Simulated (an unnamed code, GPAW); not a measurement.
# Energy-loss spectra of CdIBr (model structure) at finite momentum

What would EELS show for CdIBr (model structure) at finite q? The cell was made here by substitution or stacking, whether or not such a phase is known. The cell is first relaxed with the unnamed code.

Calculated with GPAW 26.7.0; DFT, PBE, plane-wave PAW (GPAW data sets), scalar-relativistic, RPA, finite momentum transfer.

## (1) Set-up

The cell holds 3 atoms: 1 I, 1 Cd and 1 Br. Cell: a = 4.126 Å, b = 4.126 Å, c = 30.300 Å, α = 90.0°, β = 90.0°, γ = 60.0°. The Br of the upper face replaced by I in a single layer of CdBr2. Vacuum lies along c. The height across the vacuum is the one that the program set for its solve, not the one typed.

## (2) Relaxation

Spectra hang on bond lengths, so the cell is first brought to its minimum.

This step: DFT, PBE, plane-wave PAW, default files, scalar-relativistic, relaxation (unnamed code).

The input, input.yaml:

```yaml
crystal:
  lattice:
    - [4.1258984386, 0.0, 0.0]
    - [2.0629492193, 3.5731328612, 0.0]
    - [0.0, 0.0, 19.11166667]
  atoms:
    - { symbol: I, position: [0.0, 0.0, 0.5850327] }
    - { symbol: Cd, position: [0.6666666667, 0.6666666667, 0.5] }
    - { symbol: Br, position: [0.3333333333, 0.3333333333, 0.4149673] }
  periodic: [true, true, false]
kpoints:
  mp_grid: { grid: [6, 6, 1] }
scf:
  occupations: { method: fermi_dirac, width: 0.05 }
hamiltonian:
  xc: pbe
output:
  forces: true
  stress: true
  write_density: true
  write_potential: true
  elf: true
  volumetric_format: npy
relax:
  f_tol: 0.02
  max_steps: 50
  cell: {}
```

Started as:

```bash
dft run input.yaml --threads 1 --pin off --max-ram 4096MiB --backend cpu --events-out ev --progress --plain --runs-dir out
```

Numbers of over 12 decimals in the logs are rounded to 6 here.

Output:

```text
[...]
F+E_penalty+E_count = -18552.71298538 eV   max|allowed force component| = 3.705e-4 eV/Å   (the final SCF, on the basis selected at the relaxed cell)
  cell:  # Å, volume = 464.5209 Å³
    - [4.207389, 3.0157445329483815e-18, 0]
    - [2.103694, 3.643705, 0]
    - [0, 0, 30.300466]
  atoms:
    - { symbol: I, position: [4.75709500404953e-19, 0, 0.370753] }
    - { symbol: Cd, position: [0.666667, 0.666667, 0.312605] }
    - { symbol: Br, position: [0.333333, 0.333333, 0.262750] }
[key lines of the parts left out:]
SCF converged after 8 iterations
Free energy (F): -18552.712985 eV
Fermi energy:    -5.165902 eV
P = ½ c Tr σ = 0.0069 N/m
```

It took 52 s on 1 thread of Arm Neoverse V2, shared host; peak memory 0.56 GiB.

With the open boundary the program solves in a cell lengthened to 30.3 Å along the normal; volumes below are of that cell.

The steps of the relaxation:

```tsv
step	energy less that of the first step (eV)	largest force component (eV/Å)	volume (Å³)
1	0.0000	0.8808	446.70
2	-0.0657	0.2899	455.03
3	-0.0777	0.1180	460.16
4	-0.0797	0.0278	461.12
5	-0.0802	0.0064	463.28
6	-0.0802	0.0003	464.52
7*	-0.0808	0.0004	464.52
```

Relaxation steps marked * repeat the geometry before them on a plane-wave basis chosen anew for their cell, so energy and pressure can jump there.

Forces are held to the 6 operations that the run works with; a distortion that breaks them can't arise in this run.

```tsv
cell as run	before	after	change
a (Å)	4.126	4.207	+2.0 %
b (Å)	4.126	4.207	+2.0 %
```

The atoms that moved most (Å, along periodic axes as changes of fractional coordinates times the final cell, across vacuum about the mean position):

```tsv
atom	dx	dy	dz	length
Cd2	0.000	0.000	-0.084	0.084
I1	0.000	0.000	0.053	0.053
Br3	0.000	0.000	0.031	0.031
```

The relaxed structure:

```cif
data_structure
_symmetry_space_group_name_H-M 'P 1'
_symmetry_Int_Tables_number 1
_cell_length_a 4.2074
_cell_length_b 4.2074
_cell_length_c 30.3005
_cell_angle_alpha 90.000
_cell_angle_beta 90.000
_cell_angle_gamma 60.000
_cell_volume 464.52
loop_
_atom_site_label
_atom_site_type_symbol
_atom_site_fract_x
_atom_site_fract_y
_atom_site_fract_z
_atom_site_occupancy
I1 I 0.00000 0.00000 0.37075 1
Cd2 Cd 0.66667 0.66667 0.31260 1
Br3 Br 0.33333 0.33333 0.26275 1
```

The relaxation ends with a largest force component of 3.7e-4 eV/Å.

## (3) Ground state

First the ground state: is it a metal or has it a gap?

This step: DFT, PBE, plane-wave PAW (GPAW data sets), scalar-relativistic, ground state (GPAW 26.7.0).

The cell differs from the one that the last finished run ended in (c 30.300 → 19.112 Å).

The input, gs.py:

```python
from ase import Atoms
from ase.dft.bandgap import bandgap
from gpaw import GPAW, PW, FermiDirac

atoms = Atoms(['I', 'Cd', 'Br'],
              cell=[[4.207388674278, 0.000000000029, 0.000000000000],
                    [2.103694337114, 3.643705475534, 0.000000000000],
                    [0.000000000000, 0.000000000000, 19.111666670000]],
              scaled_positions=[[0.000000000000, 1.000000000000, 0.585616330500],
                                [0.666666666667, 0.666666666667, 0.493425703000],
                                [0.333333333333, 0.333333333333, 0.414383669500]],
              pbc=[True, True, False])
atoms.calc = GPAW(mode=PW(400), xc='PBE', kpts={'size': (6, 6, 1), 'gamma': True},
                  occupations=FermiDirac(0.05), maxiter=150, txt='gs.txt')
print('energy (eV)', atoms.get_potential_energy())
print('Fermi level (eV)', atoms.calc.get_fermi_level())
print('valence electrons', atoms.calc.get_number_of_electrons())
print('gap (eV)', bandgap(atoms.calc, output=None)[0])
print('direct gap (eV)', bandgap(atoms.calc, direct=True, output=None)[0])
atoms.calc.write('gs.gpw')
```

Started as:

```bash
OMP_NUM_THREADS=1 python gs.py
```

Output:

```text
__  _  _
 | _ |_)|_||  |
 |__||  | ||/\| - 26.7.0

Versions:
  Python: 3.12.14
  ASE:    3.29.0
  Numpy:  2.5.5
  Scipy:  1.18.1
  Libxc:  7.0.0

Input parameters:
  mode=PW(ecut=400.0),
  kpts=MonkhorstPack(size=(6, 6, 1), gamma=True),
  maxiter=150,
  occupations=Occupations(name='fermi-dirac', width=0.05, fixmagmom=False),
  xc=XC(name='PBE')

Diagonalizing LCAO Hamiltonian
Converting LCAO to pw mode

         I

[...]
|          6 |       -10.719 |     2.000 |
[...]
|         15 |         3.246 |     0.000 |
|         16 |         3.246 |     0.000 |

Gap: 2.545 eV
Transition (v -> c):
  (s=0, k=0, n=12, [0.00, 0.00, 0.00]) -> (s=0, k=0, n=13, [0.00, 0.00, 0.00])
No difference between direct/indirect transitions
vacuum-level: 2.975  # V

--- standard output ---
energy (eV) -6.111015
Fermi level (eV) -1.976722
valence electrons 26.0
gap (eV) 2.544755
direct gap (eV) 2.544755
[key lines of the parts left out:]
Converged in 9 steps
Free energy:      -6.111015
dipole moment: (-30.286756, -17.486067, 0.035932)  # |e|*Ang
```

Read-outs, printed or worked out from the files:

```
energy                 : -6.111 eV
Fermi energy           : -1.977 eV
gap on the k-mesh      : 2.545 eV
direct gap on the mesh : 2.545 eV
electrons              : 26
```

There is a gap, 2.54 eV on this mesh (points off the mesh can give less).

## (4) Bands for the response

The response needs many more empty bands than the density does.

This step: DFT, PBE, plane-wave PAW (GPAW data sets), scalar-relativistic, bands at fixed density (GPAW 26.7.0).

The input, nscf.py:

```python
from ase.dft.bandgap import bandgap
from gpaw import GPAW, FermiDirac

calc = GPAW('gs.gpw').fixed_density(kpts={'size': (18, 18, 1), 'gamma': True}, nbands=63, convergence={'bands': 57},
                                    occupations=FermiDirac(0.001), txt='nscf.txt')
print('gap (eV)', bandgap(calc, output=None)[0])
print('direct gap (eV)', bandgap(calc, direct=True, output=None)[0])
print('top band over the Fermi level (eV)', min(calc.get_eigenvalues(kpt=k)[56] for k in range(len(calc.get_ibz_k_points()))) - calc.get_fermi_level())
calc.write('full.gpw', mode='all')
```

Started as:

```bash
OMP_NUM_THREADS=1 python nscf.py
```

Output:

```text
Diagonalizing LCAO Hamiltonian
Converting LCAO to pw mode
convergence criteria:
- Maximum integral of absolute [eigenst]ate change: 4e-08 eV^2 / valence electron
maximum number of iterations: 150

SCF iterations
|iter     |      energy | eigst |  dens |
|iter:   1||             | +3.53 |       |
|iter:   2||             | +2.14 |       |
|iter:   3||             | +1.17 |       |
[...]
|iter:  13||             | -6.84 |       |
|iter:  14||             | -7.29 |       |
|iter:  15||             | -7.65c|       |
SCF steps: 15
  __  _  _
 | _ |_)|_||  |
 |__||  | ||/\| - 26.7.0

Versions:
  Python: 3.12.14
  ASE:    3.29.0
  Numpy:  2.5.5
  Scipy:  1.18.1
  Libxc:  7.0.0

Input parameters:
  mode=PW(ecut=400.0),
  convergence={'bands': 57},
  gpts=array([20, 20, 90]),
  kpts=MonkhorstPack(size=(18, 18, 1), gamma=True),
  maxiter=150,
  nbands=63,
  occupations=Occupations(name='fermi-dirac', width=0.001, fixmagmom=False),
  parallel={},
  xc=XC(name='PBE')

--- standard output ---
gap (eV) 2.544755
direct gap (eV) 2.544755
top band over the Fermi level (eV) 17.074562
```

## (5) Loss at finite momentum

At finite momentum transfer the loss function −Im 1/ε shows plasmons and single-particle transitions.

This step: DFT, PBE, plane-wave PAW (GPAW data sets), scalar-relativistic, RPA, finite momentum transfer (GPAW 26.7.0).

The input, eels.py:

```python
import numpy as np
from gpaw.response.df import DielectricFunction

df = DielectricFunction('full.gpw', frequencies={'type': 'nonlinear', 'domega0': 0.03, 'omega2': 8},
                        ecut=50,
                        eta=0.2,
                        nbands=57,
                        truncation='2D',
                        txt='df.txt')
for i, q_c in enumerate([[0.1111111111, 0.1111111111, 0.0000000000], [0.2222222222, 0.2222222222, 0.0000000000], [0.5000000000, 0.5000000000, 0.0000000000]]):
    df.get_eels_spectrum(xc='RPA', q_c=np.array(q_c), filename=f'eels_{i}.csv')
```

Started as:

```bash
OMP_NUM_THREADS=1 python eels.py
```

Output:

```text
Using integrator: PointIntegrator
NonLinearFrequencyDescriptor(from 0.000 to 34.562 eV, 414 points)
Nonperiodic BCs:  [False False  True]
Using integrator: PointIntegrator
NonLinearFrequencyDescriptor(from 0.000 to 34.562 eV, 414 points)
Nonperiodic BCs:  [False False  True]

Calculating chi0 body with:
    Ground state adapter containing:
    Number of spins: 1
    Number of kpoints: 324
    Number of irreducible kpoints: 37
    Number of completely occupied states: 13
    Number of partially occupied states: 13

    Linear response parametrization:
    q_c: [0.1111111111, 0.1111111111, 0.0]
    Number of frequency points: 414
    Planewave cutoff: 50.0
    Number of bands: 57
    Number of planewaves: 248
    Broadening (eta): 0.2

Integrating chi0 body.

Symmetries of q_c:
    Direct symmetries (Uq -> q): 2
    Indirect symmetries (TUq -> q): 0
In total 2 allowed symmetries.

171 groups of equivalent kpoints. 47.222222% reduction.

Integral kind: spectral function
```

Numbers from this step:

| Item | Value |
| --- | --- |
| centre of weight of the strongest loss peak in the window | 11.36 eV |

The momentum lies along (0.87, 0.50, 0.00); shown as far as the bands summed reach, 17 eV; for a sheet the height is as the program scales it. Table of loss function −Im 1/ε(q,E) by energy loss; read off at these points:

```tsv
energy loss (eV)	q = 0.19 Å⁻¹	q = 0.38 Å⁻¹	q = 0.86 Å⁻¹
0.00	0	0	0
0.50	0.00133	7.4e-4	3.8e-4
1.00	0.00279	0.00155	7.9e-4
1.50	0.00462	0.00251	0.00128
2.00	0.00735	0.00381	0.00194
2.50	0.0140	0.00598	0.00309
3.00	0.0349	0.0121	0.00607
3.50	0.0654	0.0329	0.0143
4.00	0.0969	0.0654	0.0319
4.50	0.108	0.0664	0.0582
5.00	0.176	0.0869	0.0435
5.50	0.190	0.117	0.0346
6.00	0.305	0.116	0.0679
6.50	0.406	0.193	0.0570
7.00	0.381	0.193	0.0673
7.50	0.406	0.201	0.0890
8.00	0.450	0.242	0.105
8.50	0.581	0.334	0.127
9.00	0.537	0.310	0.132
9.50	0.584	0.314	0.139
10.00	0.675	0.347	0.158
10.10	0.679	0.350	0.162
10.50	0.633	0.367	0.180
11.00	0.635	0.400	0.192
11.50	0.686	0.421	0.199
12.00	0.625	0.445	0.196
12.50	0.585	0.431	0.193
13.00	0.587	0.480	0.197
13.08	0.569	0.481	0.198
13.50	0.515	0.446	0.192
14.00	0.484	0.428	0.208
14.50	0.460	0.395	0.214
15.00	0.499	0.422	0.223
15.50	0.474	0.451	0.231
16.00	0.403	0.428	0.229
16.50	0.356	0.402	0.242
17.00	0.301	0.353	0.273
```

The loss function −Im 1/ε(q,E) (q = 0.19 Å⁻¹) has its highest peak at 11.6 eV.

## (6) Outcome

* centre of weight of the strongest loss peak in the window (loss at finite momentum, q = 0.19 per Å): 11.4 eV

What this shows: At q = 0.19 Å⁻¹ the loss function has distinct maxima near 8.6 eV, 10.1 eV, 11.6 eV and 12.8 eV. Heights and fine structure depend on the k-mesh and the broadening typed. Spin-orbit coupling is left out although heavy atoms are present. The window ends at 17 eV, and stronger loss can lie above it. Excitons are missing, and the PBE gap shifts the onset of loss. Besides steps told in other documents, this task had 1 step that the program refused or didn't finish; those not told in a step above aren't shown.

[Machine, clock and banner lines and Python warnings are left out of the logs.]

[Logs are printed without paths, hosts, clocks, repeated set-up lines and the standing remarks that a program may print on its own settings, such as how far it seeks lower states.]

[Hosts, paths, dates, database ids (printed as entryN), source tags and the programs' standing remarks are cut or masked in the printed files.]
